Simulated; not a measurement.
# A breaking trace: 1-atom Au bridge, between Au (111) faces with pyramids, part 7 of 7

When does the contact break, and what does it conduct before?

The experiment to be reproduced. Chains of single gold atoms pulled in an STM with a force sensor at low temperature conduct close to 1 G0 and break at 1.5 ± 0.3 nN (Rubio-Bollinger et al., Phys. Rev. Lett. (2001), arXiv:cond-mat/0105277).

DFT PBE, plane waves, PAW; relaxation of a junction, electrodes held but for their tips (the session's first sound run).

So far, conductance of the junction (G₀): step 3 (transmission, displacement 0 Å) 0.936; step 9 (displacement 0.9 Å) 0.221; step 11 (displacement 1.2 Å) 0.107; step 13 (displacement 1.5 Å) 0.0532; step 15 (displacement 1.9 Å) 0.0212.

### Step 18. The open system, box 29 Å, displacement 2.4 Å

This step: DFT PBE, plane waves, PAW; transmission of a junction between electrodes.

The transmission is computed for this geometry in the same way.

Input file input.yaml:

```yaml
crystal:
  lattice:
    - [8.8246926292, 0.0, 0.0]
    - [4.4123463146, 7.6424079975, 0.0]
    - [0.0, 0.0, 28.9745608592]
  atoms:
    - { symbol: Au, position: [0.722222222, 0.722222222, 0.0] }
    - { symbol: Au, position: [0.722222222, 0.055555556, 0.0] }
    - { symbol: Au, position: [0.722222222, 0.388888889, 0.0] }
    - { symbol: Au, position: [0.055555556, 0.722222222, 0.0] }
    - { symbol: Au, position: [0.0555555557, 0.0555555557, 0.0] }
    - { symbol: Au, position: [0.0555555557, 0.3888888887, 0.0] }
    - { symbol: Au, position: [0.388888889, 0.722222222, 0.0] }
    - { symbol: Au, position: [0.3888888887, 0.0555555557, 0.0] }
    - { symbol: Au, position: [0.388888889, 0.388888889, 0.0] }
    - { symbol: Au, position: [0.8333333333, 0.8333333333, 0.082892615] }
    - { symbol: Au, position: [0.833333333, 0.166666667, 0.082892615] }
    - { symbol: Au, position: [0.833333333, 0.5, 0.082892615] }
    - { symbol: Au, position: [0.166666667, 0.833333333, 0.082892615] }
    - { symbol: Au, position: [0.1666666667, 0.1666666667, 0.082892615] }
    - { symbol: Au, position: [0.166666667, 0.5, 0.082892615] }
    - { symbol: Au, position: [0.5, 0.833333333, 0.082892615] }
    - { symbol: Au, position: [0.5, 0.166666667, 0.082892615] }
    - { symbol: Au, position: [0.5, 0.5, 0.082892615] }
    - { symbol: Au, position: [0.944444444, 0.944444444, 0.16578523] }
    - { symbol: Au, position: [0.944444444, 0.277777778, 0.16578523] }
    - { symbol: Au, position: [0.944444444, 0.611111112, 0.16578523] }
    - { symbol: Au, position: [0.277777778, 0.944444444, 0.16578523] }
    - { symbol: Au, position: [0.277777778, 0.277777778, 0.16578523] }
    - { symbol: Au, position: [0.277777778, 0.611111111, 0.16578523] }
    - { symbol: Au, position: [0.611111112, 0.944444444, 0.16578523] }
    - { symbol: Au, position: [0.611111111, 0.277777778, 0.16578523] }
    - { symbol: Au, position: [0.611111111, 0.611111111, 0.16578523] }
    - { symbol: Au, position: [0.3880774238, 0.3880774238, 0.2420481266] }
    - { symbol: Au, position: [0.7238451524, 0.3880774238, 0.2420481266] }
    - { symbol: Au, position: [0.3880774238, 0.7238451524, 0.2420481266] }
    - { symbol: Au, position: [0.5, 0.5, 0.3149559153] }
    - { symbol: Au, position: [0.5, 0.5, 0.4025262946] }
    - { symbol: Au, position: [0.5, 0.5, 0.6035787666] }
    - { symbol: Au, position: [0.613877906, 0.613877906, 0.6751686864] }
    - { symbol: Au, position: [0.2722441881, 0.613877906, 0.6751686864] }
    - { symbol: Au, position: [0.613877906, 0.2722441881, 0.6751686864] }
    - { symbol: Au, position: [0.388888889, 0.388888889, 0.751322154] }
    - { symbol: Au, position: [0.388888889, 0.722222222, 0.751322154] }
    - { symbol: Au, position: [0.3888888887, 0.0555555557, 0.751322154] }
    - { symbol: Au, position: [0.722222222, 0.388888889, 0.751322154] }
    - { symbol: Au, position: [0.722222222, 0.722222222, 0.751322154] }
    - { symbol: Au, position: [0.722222222, 0.055555556, 0.751322154] }
    - { symbol: Au, position: [0.0555555557, 0.3888888887, 0.751322154] }
    - { symbol: Au, position: [0.055555556, 0.722222222, 0.751322154] }
    - { symbol: Au, position: [0.0555555557, 0.0555555557, 0.751322154] }
    - { symbol: Au, position: [0.5, 0.5, 0.83421477] }
    - { symbol: Au, position: [0.5, 0.833333333, 0.83421477] }
    - { symbol: Au, position: [0.5, 0.166666667, 0.83421477] }
    - { symbol: Au, position: [0.833333333, 0.5, 0.83421477] }
    - { symbol: Au, position: [0.8333333333, 0.8333333333, 0.83421477] }
    - { symbol: Au, position: [0.833333333, 0.166666667, 0.83421477] }
    - { symbol: Au, position: [0.166666667, 0.5, 0.83421477] }
    - { symbol: Au, position: [0.166666667, 0.833333333, 0.83421477] }
    - { symbol: Au, position: [0.1666666667, 0.1666666667, 0.83421477] }
    - { symbol: Au, position: [0.611111111, 0.611111111, 0.917107385] }
    - { symbol: Au, position: [0.611111112, 0.944444444, 0.917107385] }
    - { symbol: Au, position: [0.611111111, 0.277777778, 0.917107385] }
    - { symbol: Au, position: [0.944444444, 0.611111112, 0.917107385] }
    - { symbol: Au, position: [0.944444444, 0.944444444, 0.917107385] }
    - { symbol: Au, position: [0.944444444, 0.277777778, 0.917107385] }
    - { symbol: Au, position: [0.277777778, 0.611111111, 0.917107385] }
    - { symbol: Au, position: [0.277777778, 0.944444444, 0.917107385] }
    - { symbol: Au, position: [0.277777778, 0.277777778, 0.917107385] }
kpoints:
  mp_grid: { grid: [4, 4, 1] }
scf:
  occupations: { method: fermi_dirac, width: 0.1 }
hamiltonian:
  xc: pbe
output:
  transmission:
    leads: [[54, 0]]
    e_range: [-0.42, 0.42]
    de: 0.035
    kmesh: [4, 4]
  write_potential: true
  write_density: true
  volumetric_format: npy
```

Launch:

```console
$ dft run input.yaml --threads 16 --pin off --max-ram 61440MiB --backend cuda --events-out ev --progress --plain --runs-dir out --max-vram 78GiB
```

Numbers of over 12 decimals in the logs are rounded to 6 here.

What it wrote:

```text
[...]
Crystal: 63 atoms, lattice volume = 1954.099 Å³
Basis set: ecut = 420 eV, 38215 PW (Γ)
Bands: 719, of which v1, the nominal top of the filled ones, is band 599 counted from 1 (598 counted from 0)
Symmetry: 6 space group operations
[...]
k-points: 4 of 16 (time reversal used)
[...]
transmission: 176 of 176 steps passed
[...]
SCF converged after 9 iterations
[...]
--- Transmission ---
  basis      : 595 plane waves across, 44 finite elements along
  points     : 4, standing for a mesh of 4 x 4
  on the GPU : 4 of these points
[...]
filled         : 6.4 meV over the level at which it is neutral
    channels       : 7.687500e0 a spin
[...]
junction   : crystal 0 to crystal 0, -0.50 to 26.07 Å
    transmission   : 6.588189e-3 a spin
[...]
resistance     : 1.3176e0 Ω µm² beyond half of each lead's own
```

It took 80 s on 1 × NVIDIA GB200 with 16 threads of Arm Neoverse V2, shared host; peak memory 6.1 GiB; 9.7 min of CPU time.

The transmission, one spin by energy, zero at the Fermi level:

| energy (eV) | transmission, one spin |
| --- | --- |
| -0.420 | 0.00482 |
| -0.385 | 0.00488 |
| -0.350 | 0.00494 |
| -0.315 | 0.00500 |
| -0.280 | 0.00509 |
| -0.245 | 0.00518 |
| -0.210 | 0.00538 |
| -0.175 | 0.00550 |
| -0.140 | 0.00580 |
| -0.105 | 0.00588 |
| -0.070 | 0.00609 |
| -0.035 | 0.00634 |
| 0.000 | 0.00659 |
| 0.035 | 0.00686 |
| 0.070 | 0.00733 |
| 0.105 | 0.00738 |
| 0.140 | 0.00759 |
| 0.175 | 0.00762 |
| 0.210 | 0.00579 |
| 0.245 | 0.00704 |
| 0.280 | 0.00808 |
| 0.315 | 0.00895 |
| 0.350 | 0.00969 |
| 0.385 | 0.0100 |
| 0.420 | 0.0101 |

The conductance is 0.00660 G₀. The conductance is 0.31 times that of the last run that gave one. The lead's Hamiltonian steps by 50.5 meV, which the program calls too much for a lead. The largest term of the program's error estimate is 17 %, from the k-mesh.

### Step 19. Side by side

Times are for 1 × NVIDIA GB200 with 16 threads of Arm Neoverse V2, shared host. The series side by side:

| no. | displacement (Å) | conductance at 300 K (G₀) | time | memory (GiB) |
| --- | --- | --- | --- | --- |
| 1 | 0 | 0.9361 | 2.3 min | 9.1 |
| 2 | 0.3 | 0.9326 | 2.2 min | 9.0 |
| 3 | 0.6 | 0.9245 | 85 s | 7.9 |
| 4 | 0.9 | 0.2215 | 74 s | 6.7 |
| 5 | 1.2 | 0.1065 | 60 s | 6.7 |
| 6 | 1.5 | 0.05322 | 63 s | 6.4 |
| 7 | 1.9 | 0.02120 | 74 s | 6.3 |
| 8 | 2.4 | 0.006600 | 80 s | 6.1 |

The runs together. The transmission by energy, zero at the Fermi level:

| energy (eV) | 0 | 0.3 | 0.9 | 1.2 | 1.9 | 2.4 |
| --- | --- | --- | --- | --- | --- | --- |
| -0.420 | 0.923 | 0.929 | 0.191 | 0.0880 | 0.0162 | 0.00482 |
| -0.350 | 0.914 | 0.916 | 0.190 | 0.0885 | 0.0165 | 0.00494 |
| -0.315 | 0.911 | 0.911 | 0.190 | 0.0887 | 0.0166 | 0.00500 |
| -0.245 | 0.909 | 0.906 | 0.192 | 0.0901 | 0.0171 | 0.00518 |
| -0.175 | 0.915 | 0.909 | 0.199 | 0.0938 | 0.0180 | 0.00550 |
| -0.105 | 0.923 | 0.916 | 0.206 | 0.0982 | 0.0191 | 0.00588 |
| -0.070 | 0.929 | 0.922 | 0.211 | 0.101 | 0.0197 | 0.00609 |
| 0.000 | 0.939 | 0.933 | 0.221 | 0.106 | 0.0211 | 0.00659 |
| 0.035 | 0.942 | 0.938 | 0.226 | 0.110 | 0.0219 | 0.00686 |
| 0.070 | 0.938 | 0.937 | 0.225 | 0.116 | 0.0234 | 0.00733 |
| 0.105 | 0.932 | 0.928 | 0.235 | 0.115 | 0.0234 | 0.00738 |
| 0.175 | 0.869 | 0.862 | 0.232 | 0.115 | 0.0239 | 0.00762 |
| 0.245 | 0.733 | 0.721 | 0.204 | 0.103 | 0.0219 | 0.00704 |
| 0.315 | 0.834 | 0.838 | 0.252 | 0.129 | 0.0276 | 0.00895 |
| 0.350 | 0.907 | 0.914 | 0.269 | 0.137 | 0.0297 | 0.00969 |
| 0.420 | 0.982 | 0.971 | 0.269 | 0.138 | 0.0304 | 0.0101 |

### Step 20. Summary of results

| Property | Result |
| --- | --- |
| conductance at 0 Å | 0.936 G₀ |
| conductance at 0.3 Å | 0.933 G₀ |
| conductance at 0.6 Å | 0.924 G₀ |
| conductance at 0.9 Å | 0.221 G₀ |
| conductance at 1.2 Å | 0.107 G₀ |
| conductance at 1.5 Å | 0.0532 G₀ |
| conductance at 1.9 Å | 0.0212 G₀ |
| conductance at 2.4 Å | 0.00660 G₀ |
| largest mean force between two steps, from the relaxed energies | 1.82 nN |
| largest force, measured | 1.5 ± 0.3 nN (Rubio-Bollinger et al., Phys. Rev. Lett. (2001), arXiv:cond-mat/0105277) |

What this shows: The computed largest force of 1.8 nN stands against 1.5 ± 0.3 nN measured, 1.2 times the nearest measured value. Along the trace the conductance goes from 0.936 G₀ to 0.00660 G₀. The mean force, from the relaxations' energies at zero smearing, peaks at 1.82 nN between 0.3 and 0.6 Å and falls to 0.01 nN by the last step, so the contact gives way after its peak and the current then tunnels. From the first step to the last, the distance that grows most is that between a tip atom and the bridge, from 2.74 to 5.83 Å. Only 9 atoms are free. On the relaxations' thin mesh such forces are good to some tenths of a nN. Each step is relaxed from the one before without thermal motion; a real trace also samples thermal rearrangements. Transport is coherent and elastic here: the atoms are frozen, so scattering by vibrations plays no part. The free region is short: held atoms still bear up to 0.6 eV/Å after a relaxation. Spin-orbit coupling is left out, which matters for the bands of heavy atoms. In 8 runs the program finds the step of the lead's Hamiltonian too large, so longer leads may change the transmission. One term of the program's error estimate for a conductance, of a junction or of the perfect wire, exceeds 1000 % in this session. A cell with an odd number of electrons ran without spin; a level of the scatterer near the Fermi level could split if spin were allowed.

[Logs are printed without paths, hosts, clocks, repeated set-up lines and the standing remarks that a program may print on its own settings, such as how far it seeks lower states.]

[Hosts, paths, dates, database ids (printed as entryN), source tags and the programs' standing remarks are cut or masked in the printed files.]
